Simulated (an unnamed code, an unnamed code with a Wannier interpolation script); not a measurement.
An input for the unnamed code (Sr2H6Ru (Fm-3m)):

```yaml
crystal:
  lattice:
    - [0.0, 3.8, 3.8]
    - [3.8, 0.0, 3.8]
    - [3.8, 3.8, 0.0]
  atoms:
    - { symbol: Sr, position: [0.25, 0.25, 0.25] }
    - { symbol: Sr, position: [0.75, 0.75, 0.75] }
    - { symbol: H, position: [0.777, 0.223, 0.223] }
    - { symbol: H, position: [0.223, 0.777, 0.223] }
    - { symbol: H, position: [0.223, 0.777, 0.777] }
    - { symbol: H, position: [0.777, 0.223, 0.777] }
    - { symbol: H, position: [0.223, 0.223, 0.777] }
    - { symbol: H, position: [0.777, 0.777, 0.223] }
    - { symbol: Ru, position: [0.0, 0.0, 0.0] }
kpoints:
  mp_grid: { grid: [4, 4, 4] }
hamiltonian:
  xc: lda
scf:
  occupations: { method: fixed }
gw:
  n_empty_bands: 212
  ecut_chi: 90
  qp_bands: [v9, c1]
  screening: { model: godby_needs }
```

```sh
dft run input.yaml --threads 16 --pin off --max-ram 27648MiB --backend cpu --events-out ev --progress --plain --runs-dir out
```

Estimate wall time and host memory on 16 threads of Arm Neoverse V1, shared host.

It took 22 s; on shared hardware allow 11 s to 43 s. Peak host memory was 1.1 GiB. The sizes that set the cost: 2109 plane waves a state, 8 irreducible k points, 233 bands summed, 181 plane waves in the screening and 6 SCF cycles.

The screening grows as filled bands × empty bands × pairs of k points, times the square of the screening basis for the matrix.

[Paths, hosts, dates, memory and timing lines, banners, echoed tables and standing remarks are left out of the program output.]

[Logs are printed without paths, hosts, clocks, repeated set-up lines and the standing remarks that a program may print on its own settings, such as how far it seeks lower states.]

[Runs of the session that timed out or met a known fault of the program may be left out.]

[Hosts, paths, dates, database ids (printed as entryN), source tags and the programs' standing remarks are cut or masked in the printed files.]
